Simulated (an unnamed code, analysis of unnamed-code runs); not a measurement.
## N-H pair in ZnSe: local vibrational mode, HSE06

Subject: N-H pair in ZnSe. Wanted: its local vibrational mode, in one set-up (HSE06, 32-site cell, PBE lattice, 420 eV, k: the zone centre alone, anharmonic cut). The model is a cell of 32 host atoms with N put on another atom's site and H put in between. The frequencies come from force constants among the defect atom and its neighbours, with the masses of the isotopes named. Exact exchange opens the gap, stiffens bonds and lessens the self-interaction error, at many times the cost.

Measured beforehand: N-H stretch, 1H: 3194 cm⁻¹ at 9 K, by FTIR absorption and Raman spectroscopy (quoted in “Hydrogen in Compound Semiconductors”, 1993, E.E. Haller, quoting earlier work). N-H wag, 1H: 783 cm⁻¹ at 9 K, by FTIR absorption and Raman spectroscopy (quoted in “Hydrogen in Compound Semiconductors”, 1993, E.E. Haller, quoting earlier work). The runs below try to reproduce this.

Method: plane-wave PAW DFT, HSE06; relaxation of all atoms of a defect supercell, in the unnamed code.

Most raw output is cut from this account.

### 1. Starting point

The cell holds 33 atoms: 16 Zn, 15 Se, 1 N and 1 H. Cell: a = 9.928 Å, b = 9.928 Å, c = 9.928 Å, α = 109.5°, β = 109.5°, γ = 109.5°. It derives from ZnSe (space group F-43m). Nearest the centre at fractional (0.460, 0.710, 0.460): H33 at 0.39 Å, N28 at 0.64 Å, Zn7 at 2.54 Å, Zn16 at 2.64 Å, Zn9 at 2.64 Å, Zn12 at 2.64 Å, Se23 at 3.74 Å, Se19 at 3.74 Å.

The host's primitive cell comes from a first run (plane-wave PAW DFT, PBE; relaxation of the host's cell and atoms): vectors of 4.053, 4.053 and 4.053 Å. That is 23.54 Å³ an atom, 3.4 % over the diffraction cell's volume. The supercell is built on it.

### 2. Relaxation, charge 0

Every later number rests on the structure around the defect, so the atoms are relaxed at the host's lattice first.

The input, relax/input.yaml:

```yaml
relax:
  f_tol: 0.01
  max_steps: 80
  random_displacement: { amplitude: 0.02, seed: 695 }
crystal:
  lattice:
    - [-5.73182924, 5.73182924, -5.73182924]
    - [5.73182924, 5.73182924, 5.73182924]
    - [5.73182924, -5.73182924, -5.73182924]
  atoms:
    - { symbol: Zn, position: [0.0, 0.0, 0.0] }
    - { symbol: Zn, position: [0.0, 0.25, 0.75] }
    - { symbol: Zn, position: [0.0, 0.5, 0.5] }
    - { symbol: Zn, position: [0.0, 0.75, 0.25] }
    - { symbol: Zn, position: [0.25, 0.0, 0.75] }
    - { symbol: Zn, position: [0.25, 0.25, 0.5] }
    - { symbol: Zn, position: [0.204674156, 0.454674156, 0.204674156] }
    - { symbol: Zn, position: [0.25, 0.75, 0.0] }
    - { symbol: Zn, position: [0.5, 0.0, 0.5] }
    - { symbol: Zn, position: [0.5, 0.25, 0.25] }
    - { symbol: Zn, position: [0.5, 0.5, 0.0] }
    - { symbol: Zn, position: [0.5, 0.75, 0.75] }
    - { symbol: Zn, position: [0.75, 0.0, 0.25] }
    - { symbol: Zn, position: [0.75, 0.25, 0.0] }
    - { symbol: Zn, position: [0.75, 0.5, 0.75] }
    - { symbol: Zn, position: [0.75, 0.75, 0.5] }
    - { symbol: Se, position: [0.0, 0.0, 0.75] }
    - { symbol: Se, position: [0.0, 0.25, 0.5] }
    - { symbol: Se, position: [0.0, 0.5, 0.25] }
    - { symbol: Se, position: [0.0, 0.75, 0.0] }
    - { symbol: Se, position: [0.25, 0.0, 0.5] }
    - { symbol: Se, position: [0.25, 0.25, 0.25] }
    - { symbol: Se, position: [0.25, 0.5, 0.0] }
    - { symbol: Se, position: [0.25, 0.75, 0.75] }
    - { symbol: Se, position: [0.5, 0.0, 0.25] }
    - { symbol: Se, position: [0.5, 0.25, 0.0] }
    - { symbol: Se, position: [0.5, 0.5, 0.75] }
    - { symbol: "N", position: [0.525175209, 0.775175209, 0.525175209] }
    - { symbol: Se, position: [0.75, 0.0, 0.0] }
    - { symbol: Se, position: [0.75, 0.25, 0.75] }
    - { symbol: Se, position: [0.75, 0.5, 0.5] }
    - { symbol: Se, position: [0.75, 0.75, 0.25] }
    - { symbol: H, position: [0.420543, 0.670543, 0.420543] }
basis:
  ecutwfc: 420
  xc_grid: 2
hamiltonian:
  xc: hse06
kpoints:
  mp_grid: { grid: [1, 1, 1] }
scf:
  occupations: { method: fermi_dirac, width: 0.01 }
  max_iter: 120
output:
  forces: true
checkpoint:
  write: "../relax.run"
  compress: false
  write_wavefunctions: true
  write_every: 100000
```

Run with:

```sh
$ dft run input.yaml --threads 4 --pin off --max-ram 7536MiB --backend cpu --events-out ev --progress --plain --runs-dir out
```

It took 11 min on 4 threads of Arm Neoverse V1, shared host; peak memory 1.8 GiB; 40 min of CPU time.

Step by step:

```tsv
step	energy less that of the first step (eV)	largest force component (eV/Å)
1	0.0000	1.4911
2	-1.1506	1.1024
3	-1.6860	0.2777
4	-1.7398	0.2035
5	-1.7524	0.0841
6	-1.7534	0.1719
7	-1.7545	0.0100
8	-1.7545	0.0100
```

The atoms that moved most (Å, from the sites as typed, ahead of the random displacement, the mean shift of all atoms taken out):

```tsv
atom	dx	dy	dz	length
Zn16	0.331	-0.153	0.153	0.395
Zn9	-0.153	-0.153	-0.331	0.395
Zn12	-0.153	0.331	0.153	0.395
Zn7	-0.147	-0.147	0.147	0.254
H33	0.085	0.085	-0.085	0.147
N28	0.073	0.072	-0.073	0.126
Se31	0.067	0.034	0.062	0.098
Se32	0.067	-0.062	-0.034	0.098
```

The atoms nearest to the centre after the run:

```tsv
atom	distance (Å)
H33	0.246
N28	0.771
Zn16	2.305
Zn9	2.305
Zn12	2.307
Zn7	2.790
Se23	3.781
Se22	3.782
Se19	3.782
```

Neighbours of the added atoms: H33: N28 1.02, Zn12 2.45, Zn9 2.45 Å.

Numbers from this step:

```yaml
free_energy: -135584.7226 eV
```

The relaxation ends 53 meV an atom lower than the displaced start, with a largest force component of 0.0100 eV/Å.

### 3. Local vibrational modes

A local mode lives on the defect and the atoms next to it, so only the sites listed in the input are displaced, which costs far fewer SCF runs than the whole cell would.

This step: plane-wave PAW DFT, HSE06; finite-displacement force constants among the atoms nearest to a defect, the others at rest.

The input, modes/input.yaml:

```yaml
crystal:
  lattice:
    - [-5.73182924, 5.73182924, -5.73182924]
    - [5.73182924, 5.73182924, 5.73182924]
    - [5.73182924, -5.73182924, -5.73182924]
  atoms:
    - { symbol: Zn, position: [-0.002261049, -0.006055817, -0.002094007] }
    - { symbol: Zn, position: [-0.002264529, 0.247744806, 0.744097747] }
    - { symbol: Zn, position: [5.9709e-05, 0.50365467, 0.507579797] }
    - { symbol: Zn, position: [6.659e-05, 0.757420447, 0.253825476] }
    - { symbol: Zn, position: [0.244747989, -0.006451689, 0.743716194] }
    - { symbol: Zn, position: [0.253645403, 0.250089922, 0.507568212] }
    - { symbol: Zn, position: [0.179158607, 0.429177416, 0.179335507] }
    - { symbol: Zn, position: [0.253650177, 0.757414861, 0.00025466] }
    - { symbol: Zn, position: [0.515578611, -0.026577297, 0.515763354] }
    - { symbol: Zn, position: [0.507411733, 0.250084326, 0.253821738] }
    - { symbol: Zn, position: [0.507396876, 0.503662499, 0.000248635] }
    - { symbol: Zn, position: [0.515563858, 0.76557719, 0.723585772] }
    - { symbol: Zn, position: [0.743526211, -0.006464382, 0.244922989] }
    - { symbol: Zn, position: [0.743936513, 0.247746435, -0.002091067] }
    - { symbol: Zn, position: [0.743541977, 0.494768376, 0.743710465] }
    - { symbol: Zn, position: [0.723388793, 0.765603224, 0.515765259] }
    - { symbol: Se, position: [-0.000980337, 0.000922109, 0.751082812] }
    - { symbol: Se, position: [-0.002149162, 0.24786024, 0.495807686] }
    - { symbol: Se, position: [-0.005200338, 0.500445165, 0.250608851] }
    - { symbol: Se, position: [-0.002142511, 0.745654236, -0.001967267] }
    - { symbol: Se, position: [0.258871063, -0.002382795, 0.500731483] }
    - { symbol: Se, position: [0.250432944, 0.244809637, 0.250596567] }
    - { symbol: Se, position: [0.250422689, 0.500434217, -0.005032854] }
    - { symbol: Se, position: [0.258863356, 0.750559393, 0.74777636] }
    - { symbol: Se, position: [0.500542742, -0.002398009, 0.259043145] }
    - { symbol: Se, position: [0.495646457, 0.247872779, -0.001968865] }
    - { symbol: Se, position: [0.50054985, 0.508877234, 0.747766488] }
    - { symbol: "N", position: [0.537869917, 0.787903109, 0.538077353] }
    - { symbol: Se, position: [0.750901499, 0.000910232, -0.000818866] }
    - { symbol: Se, position: [0.750908864, 0.249028667, 0.751080527] }
    - { symbol: Se, position: [0.747584606, 0.508884082, 0.500713509] }
    - { symbol: Se, position: [0.747585109, 0.750548709, 0.259045827] }
    - { symbol: H, position: [0.435360322, 0.685401812, 0.435573877] }
basis:
  ecutwfc: 420
  xc_grid: 2
hamiltonian:
  xc: hse06
kpoints:
  mp_grid: { grid: [1, 1, 1] }
scf:
  occupations: { method: fermi_dirac, width: 0.01 }
  max_iter: 120
output: {}
checkpoint:
  read: "../relax.run"
phonons:
  supercell: [1, 1, 1]
  displaced_sites: [27, 32]
```

The job ended after 22 min (4 threads; peak memory 1.9 GiB).

Numbers from this step:

```yaml
free_energy: -135584.7226 eV
```

The modes with the largest weight on the probed atoms (the light atom of a pair), for the masses of each isotope. Modes of the displaced atoms (local only where they lie over the host's phonons):

```tsv
isotopes	mode (cm⁻¹)	share of the defect atoms
H	3484	0.936
H	847.8	0.902
H	847.7	0.902
D	2542	0.878
D	642.8	0.638
D	642.7	0.638
```

### 4. Point 1 along the mode

A light atom samples the curved part of its well, so the energy is mapped along the mode and the one-dimensional Schrödinger equation solved on it.

This step: plane-wave PAW DFT, HSE06; single point of a defect supercell.

cut0/input.yaml, as its differences from modes/input.yaml of step 3:

```diff
@@ -33,3 +33,3 @@
     - { symbol: Se, position: [0.50054985, 0.508877234, 0.747766488] }
-    - { symbol: "N", position: [0.537869917, 0.787903109, 0.538077353] }
+    - { symbol: "N", position: [0.535863436, 0.785896792, 0.536070994] }
     - { symbol: Se, position: [0.750901499, 0.000910232, -0.000818866] }
@@ -38,3 +38,3 @@
     - { symbol: Se, position: [0.747585109, 0.750548709, 0.259045827] }
-    - { symbol: H, position: [0.435360322, 0.685401812, 0.435573877] }
+    - { symbol: H, position: [0.464012635, 0.714051998, 0.46422472] }
 basis:
@@ -49,7 +49,5 @@
   max_iter: 120
-output: {}
+output:
+  forces: true
 checkpoint:
   read: "../relax.run"
-phonons:
-  supercell: [1, 1, 1]
-  displaced_sites: [27, 32]
```

Wall time 91 s (4 threads); peak memory 1.7 GiB.

This step gave:

```yaml
free_energy: -135580.6399 eV
```

The series, run alike:

```tsv
run	outcome	energy less the first (eV)	moment (μB)	time
point 1 along the mode	converged	0.0000	0.00	91 s
point 2 along the mode	converged	-2.3157	0.00	91 s
point 3 along the mode	converged	-3.3947	0.00	1.8 min
point 4 along the mode	converged	-3.9392	0.00	1.8 min
point 5 along the mode	converged	-3.9790	0.00	1.8 min
point 6 along the mode	converged	-3.7284	0.00	1.8 min
point 7 along the mode	converged	-3.4203	0.00	1.8 min
point 8 along the mode	converged	-3.0256	0.00	1.9 min
point 9 along the mode	converged	-2.6167	0.00	1.8 min
```

### 5. Anharmonic fundamental

Analysis of the runs above: one-dimensional Schroedinger equation on a polynomial through HSE06 energies along the local mode.

It gives:

| Property | Result |
| --- | --- |
| stretch | 3334 cm⁻¹ |
| stretch harmonic | 3484 cm⁻¹ |

The energy by normal coordinate:

```tsv
normal coordinate (amu½ Å)	energy (eV)
-0.295	4.08
-0.216	1.77
-0.148	0.688
-0.074	0.144
0.000	0
0.074	0.104
0.148	0.354
0.216	0.662
0.295	1.06
0.374	1.47
```

### 6. Summary of results

```yaml
distance_from_the_defect_atom_to_its_nearest_neighbour: 1.018 Å
n_h_stretch_1h: 3334 cm⁻¹
n_h_wag_1h: 848 cm⁻¹
time_of_the_whole_chain: 49 min on 4 threads
```

In words: N-H stretch, 1H: computed 3334 cm⁻¹, measured 3194 cm⁻¹; 140 cm⁻¹ (4 %) above the measurement. N-H wag, 1H: computed 848 cm⁻¹, measured 783 cm⁻¹; 65 cm⁻¹ (8 %) above the measurement. The anharmonic cut moves the N-H stretch, 1H from 3484 to 3334 cm⁻¹; a straight cut leaves out the coupling to the other modes. Only the named neighbours move, so modes near the host's band are approximate. Limits: the zone centre alone is a coarse sampling for this cell.

[Logs are printed without paths, hosts, clocks, repeated set-up lines and the standing remarks that a program may print on its own settings, such as how far it seeks lower states.]

[Hosts, paths, dates, database ids (printed as entryN), source tags and the programs' standing remarks are cut or masked in the printed files.]

[For some hosts the program warned that the k-mesh of the response run may be too coarse for force constants and the static dielectric constant; such warnings are not shown here.]
